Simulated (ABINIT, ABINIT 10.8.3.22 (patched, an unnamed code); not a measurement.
# A GW run on Diamond (Fd-3m, 2 atoms a cell) in ABINIT, with inputs changed

What do changed inputs do to GW on Diamond (Fd-3m, 2 atoms a cell)?

Main program and level: ABINIT 10.8.3.22 (patched build); LDA and many-body steps on it, plane waves.

### 1. The structure

The structure is cubic, space group Fd-3m (No. 227). Conventional cell: a = 3.567 Å, b = 3.567 Å, c = 3.567 Å, α = 90.00°, β = 90.00°, γ = 90.00°. Nearest to C lie 4 C at 1.54 Å.

Coordinates:

```cif
data_structure
_symmetry_space_group_name_H-M 'P 1'
_symmetry_Int_Tables_number 1
_cell_length_a 2.5221
_cell_length_b 2.5221
_cell_length_c 2.5221
_cell_angle_alpha 60.000
_cell_angle_beta 60.000
_cell_angle_gamma 60.000
_cell_volume 11.34
loop_
_atom_site_label
_atom_site_type_symbol
_atom_site_fract_x
_atom_site_fract_y
_atom_site_fract_z
_atom_site_occupancy
C1 C 0.00000 0.00000 0.00000 1
C2 C 0.25000 0.25000 0.25000 1
```

The cell and positions come from the Crystallography Open Database and are kept as given unless a step says otherwise.

### 2. Screening, 6×6×6 mesh, 33 bands, screening to 141.5 eV

This step: ABINIT 10.8.3.22 (patched build); RPA screening on LDA, plane waves, norm-conserving pseudopotentials.

The RPA dielectric matrix is built and inverted for each q.

Contents of run.abi:

```
acell 3*1.0 Angstrom
rprim 
  -0.000000000000 1.783370000000 1.783370000000
  1.783370000000 -0.000000000000 1.783370000000
  1.783370000000 1.783370000000 0.000000000000
ntypat 1
znucl 6
natom 2
typat 1 1
xred 
  -0.000000000000 0.000000000000 0.000000000000
  0.250000000000 0.250000000000 0.250000000000
pp_dirpath "pseudos"
pseudos "C.upf"
ecut 37
ngkpt 6 6 6
nshiftk 1
shiftk 0 0 0
kptopt 1
chksymbreak 0
istwfk *1
occopt 1
irdwfk 1
optdriver 3
nband 33
ecuteps 5.2
inclvkb 2
awtr 1
symchi 1
indata_prefix "in"
outdata_prefix "out"
tmpdata_prefix "tmp"
```

The run is started by

```bash
$ abinit run.abi > log
```

Output:

```text
.Version 10.8.3.22 of ABINIT. v10.8.2 released Aug 2026.

 Symmetries : space group Fd -3 m (#227); Bravais cF (face-center cubic)
[... echo of the input left out ...]
== DATASET  1 ==================================================================
-   mpi_nproc: 1, omp_nthreads: -1 (-1 if OMP is not activated)

--- !DatasetInfo
iteration_state: {dtset: 1, }
dimensions: {natom: 2, nkpt: 16, mband: 33, nsppol: 1, nspinor: 1, nspden: 1, mpw: 869, }
cutoff_energies: {ecut:  37.0, pawecutdg:  -1.0, }
electrons: {nelect:   8.00000000E+00, charge:   0.00000000E+00, occopt:   1.00000000E+00, tsmear:   1.00000000E-02, }

 SCREENING: Calculation of the susceptibility and dielectric matrices

 Based on a program developped by R.W. Godby, V. Olevano, G. Onida, and L. Reining.
 Incorporated in ABINIT by V. Olevano, G.-M. Rignanese, and M. Torrent.
.Using double precision arithmetic ; gwpc =  8

[... cell and pseudopotentials left out ...]
--------------------------------------------------------------------------------

 ==== K-mesh for the wavefunctions ====
 Number of points in the irreducible wedge :    16
[... list of points left out ...]
 Together with 48 symmetry operations and time-reversal symmetry
 yields   216 points in the full Brillouin Zone.

 ==== Q-mesh for the screening function ====
 Number of points in the irreducible wedge :    16
[... list of points left out ...]
 Together with 48 symmetry operations and time-reversal symmetry
 yields   216 points in the full Brillouin Zone.

 setmesh: FFT mesh size selected  =    20x   20x   20
          total number of points  =         8000

 vcoul_init : cutoff-mode = AUXILIARY_FUNCTION
 q-points for optical limit:   1
     1)      0.000010    0.000020    0.000030

- screening: taking advantage of time-reversal symmetry
- Maximum band index for partially occupied states nbvw = 4
- Remaining bands to be divided among processors   nbcw = 29
- Number of bands treated by each node ~29

 Number of electrons calculated from density =    8.0000; Expected =    8.0000
 average of density, n =  0.104505
 r_s =    1.3170
 omega_plasma =   31.1835 [eV]

 calculating chi0 at frequencies [eV] :
  1    0.000000E+00    0.000000E+00
  2    0.000000E+00    3.118352E+01

--------------------------------------------------------------------------------
  q-point number  1        q = ( 0.000000, 0.000000, 0.000000) [r.l.u.]
--------------------------------------------------------------------------------
[... chi0 elements left out ...]
 For q-point:  0.000010 0.000020 0.000030
  dielectric constant =   5.8468
  dielectric constant without local fields =   6.2233

  Average fulfillment of the sum rule on Im[epsilon] for q-point    1 :     72.03  [%]
[... wings left out ...]
  q-point number  2        q = ( 0.166667, 0.000000, 0.000000) [r.l.u.]
--------------------------------------------------------------------------------
[... chi0 elements left out ...]
  Average fulfillment of the sum rule on Im[epsilon] for q-point    2 :     92.18  [%]

 [... 14 further q-points ...]
```

Elapsed: 12 s, on 1 MPI rank of Arm Neoverse V2, shared host; peak memory 0.13 GiB.

Numbers from this step:

```yaml
eps_infinity_with_local_fields_on_this_mesh_along_the_program_s_q_direction: 5.847
the_same_without_local_fields: 6.223
plasma_frequency: 31.18 eV
plane_waves_in_the_screening_matrix: 51
```

Local fields lower ε∞ by 6 %. On a Γ-centred mesh this coarse the value itself is usually too large, while a short band sum pulls it down.

### 3. Base

The self-energy is evaluated for the states that the input lists, and the levels follow from it, in one-shot runs by the linearised quasiparticle equation.

This step: G0W0 on LDA, plane waves, norm-conserving pseudopotentials.

run.abi: that of step 2 with these lines changed.

```diff
@@ -23,8 +23,17 @@
 irdwfk 1
-optdriver 3
+optdriver 4
 nband 33
+gwcalctyp 0
+ecutsigx 37
+symsigma 1
+nkptgw 2
+kptgw 
+  0.0000000000 0.0000000000 0.0000000000
+  0.3333333333 0.3333333333 0.0000000000
+bdgw 
+  2 7
+  3 6
 ecuteps 5.2
-inclvkb 2
-awtr 1
-symchi 1
+irdscr 1
+ppmodel 1
 indata_prefix "in"
```

The run is started by

```bash
$ abinit run.abi > log
```

Output:

```text
.Version 10.8.3.22 of ABINIT. v10.8.2 released Aug 2026.

 Symmetries : space group Fd -3 m (#227); Bravais cF (face-center cubic)
[... echo of the input left out ...]
== DATASET  1 ==================================================================
-   mpi_nproc: 1, omp_nthreads: -1 (-1 if OMP is not activated)

--- !DatasetInfo
iteration_state: {dtset: 1, }
dimensions: {natom: 2, nkpt: 16, mband: 33, nsppol: 1, nspinor: 1, nspden: 1, mpw: 869, }
cutoff_energies: {ecut:  37.0, pawecutdg:  -1.0, }
electrons: {nelect:   8.00000000E+00, charge:   0.00000000E+00, occopt:   1.00000000E+00, tsmear:   1.00000000E-02, }

 SIGMA: Calculation of the GW corrections

 Based on a program developped by R.W. Godby, V. Olevano, G. Onida, and L. Reining.
 Incorporated in ABINIT by V. Olevano, G.-M. Rignanese, and M. Torrent.
.Using double precision arithmetic ; gwpc =  8

[... cell and pseudopotentials left out ...]
--------------------------------------------------------------------------------

 ==== K-mesh for the wavefunctions ====
 Number of points in the irreducible wedge :    16
[... list of points left out ...]
 Together with 48 symmetry operations and time-reversal symmetry
 yields   216 points in the full Brillouin Zone.

 ==== Q-mesh for screening function ====
 Number of points in the irreducible wedge :    16
[... list of points left out ...]
 Together with 48 symmetry operations and time-reversal symmetry
 yields   216 points in the full Brillouin Zone.

 vcoul_init : cutoff-mode = AUXILIARY_FUNCTION
 q-points for optical limit:   1
     1)      0.000010    0.000020    0.000030
 setmesh: FFT mesh size selected  =    32x   32x   32
          total number of points  =        32768

 Number of electrons calculated from density =    8.0000; Expected =    8.0000
 average of density, n =  0.104505
 r_s =    1.3170
 omega_plasma =   31.1835 [eV]

 === KS Band Gaps ===
  >>>> For spin  1
   Minimum direct gap =   5.5609 [eV], located at k-point      :   0.0000  0.0000  0.0000
   Fundamental gap    =   4.1619 [eV], Top of valence bands at :   0.0000  0.0000  0.0000
                                       Bottom of conduction at :   0.3333  0.3333  0.0000
 SIGMA fundamental parameters:
 PLASMON POLE MODEL  1
 number of plane-waves for SigmaX                  869
 number of plane-waves for SigmaC and W             51
 number of plane-waves for wavefunctions           869
 number of bands                                    33
 number of independent spin polarizations            1
 number of spinorial components                      1
 number of k-points in IBZ                          16
 number of q-points in IBZ                          16
 number of symmetry operations                      48
 number of k-points in BZ                          216
 number of q-points in BZ                          216
 number of frequencies for dSigma/dE                 9
 frequency step for dSigma/dE [eV]                0.25
 number of omega for Sigma on real axis              0
 max omega for Sigma on real axis  [eV]           0.00
 zcut for avoiding poles [eV]                     0.10

 EPSILON^-1 parameters (SCR file):
 dimension of the eps^-1 matrix on file             51
 dimension of the eps^-1 matrix used                51
 number of plane-waves for wavefunctions           869
 number of bands                                    33
 number of q-points in IBZ                          16
 number of frequencies                               2
 number of real frequencies                          1
 number of imag frequencies                          1

 matrix elements of self-energy operator (all in [eV])

 Perturbative Calculation

--- !SelfEnergy_ee
iteration_state: {dtset: 1, }
kpoint     : [   0.000,    0.000,    0.000, ]
spin       : 1
KS_gap     :    5.561
QP_gap     :    7.289
Delta_QP_KS:    1.728
data: !SigmaeeData |
     Band     E0 <VxcDFT>   SigX SigC(E0)      Z dSigC/dE  Sig(E)    E-E0       E
        2  10.035 -16.825 -19.311   1.997   0.832  -0.202 -17.231  -0.407   9.628
        3  10.035 -16.825 -19.311   1.997   0.832  -0.202 -17.231  -0.407   9.628
        4  10.035 -16.825 -19.311   1.997   0.832  -0.202 -17.231  -0.407   9.628
        5  15.596 -15.621  -9.487  -4.549   0.833  -0.200 -14.300   1.321  16.917
        6  15.596 -15.621  -9.487  -4.549   0.833  -0.200 -14.300   1.321  16.917
        7  15.596 -15.621  -9.487  -4.549   0.833  -0.200 -14.300   1.321  16.917

--- !SelfEnergy_ee
iteration_state: {dtset: 1, }
kpoint     : [   0.333,    0.333,    0.000, ]
spin       : 1
KS_gap     :    9.488
QP_gap     :   11.203
Delta_QP_KS:    1.715
data: !SigmaeeData |
     Band     E0 <VxcDFT>   SigX SigC(E0)      Z dSigC/dE  Sig(E)    E-E0       E
        3   4.709 -15.944 -20.324   3.444   0.818  -0.223 -16.709  -0.765   3.944
        4   4.709 -15.944 -20.324   3.444   0.818  -0.223 -16.709  -0.765   3.944
        5  14.197 -14.412  -8.811  -4.472   0.841  -0.188 -13.462   0.950  15.147
        6  17.756 -13.422  -7.015  -5.201   0.842  -0.188 -12.407   1.015  18.771

== END DATASET(S) ==============================================================
================================================================================

 -outvars: echo values of variables after computation  --------
           etotal      0.0000000000E+00
            nband          33
             nkpt          16
          spgroup         227
 [... the other variables as echoed above ...]

 Calculation completed.
```

Elapsed: 2.7 s, on 1 MPI rank; peak memory 0.14 GiB.

Numbers from this step:

```
G0W0 gap on the points computed              : 5.519 eV
starting gap on the mesh                     : 4.162 eV
k of the valence top                         : 0, 0, 0
k of the conduction bottom                   : 0.3333, 0.3333, 0
Z at the valence top                         : 0.832
Z at the conduction bottom                   : 0.841
least direct G0W0 gap on the computed points : 7.289 eV
```

The gap on the mesh goes from 4.16 eV to 5.52 eV, a correction of +1.36 eV.

(Continued in part 2 of 2.)

[Paths, hosts, dates, memory and timing lines, banners, echoed tables and standing remarks are left out of the program output.]

[Logs are printed without paths, hosts, clocks, repeated set-up lines and the standing remarks that a program may print on its own settings, such as how far it seeks lower states.]

[Runs of the session that timed out or met a known fault of the program may be left out.]

[Hosts, paths, dates, database ids (printed as entryN), source tags and the programs' standing remarks are cut or masked in the printed files.]

[G0W0 gaps are taken among the corrected bands and points alone; a level outside them can change the order at an edge.]

[Where the unnamed code stands beside ABINIT at settings called matched, ABINIT's density can come from a denser mesh and the files from another edition; pairs whose starting gaps differed by over 0.03 eV were left out, so agreement reads better than it is.]
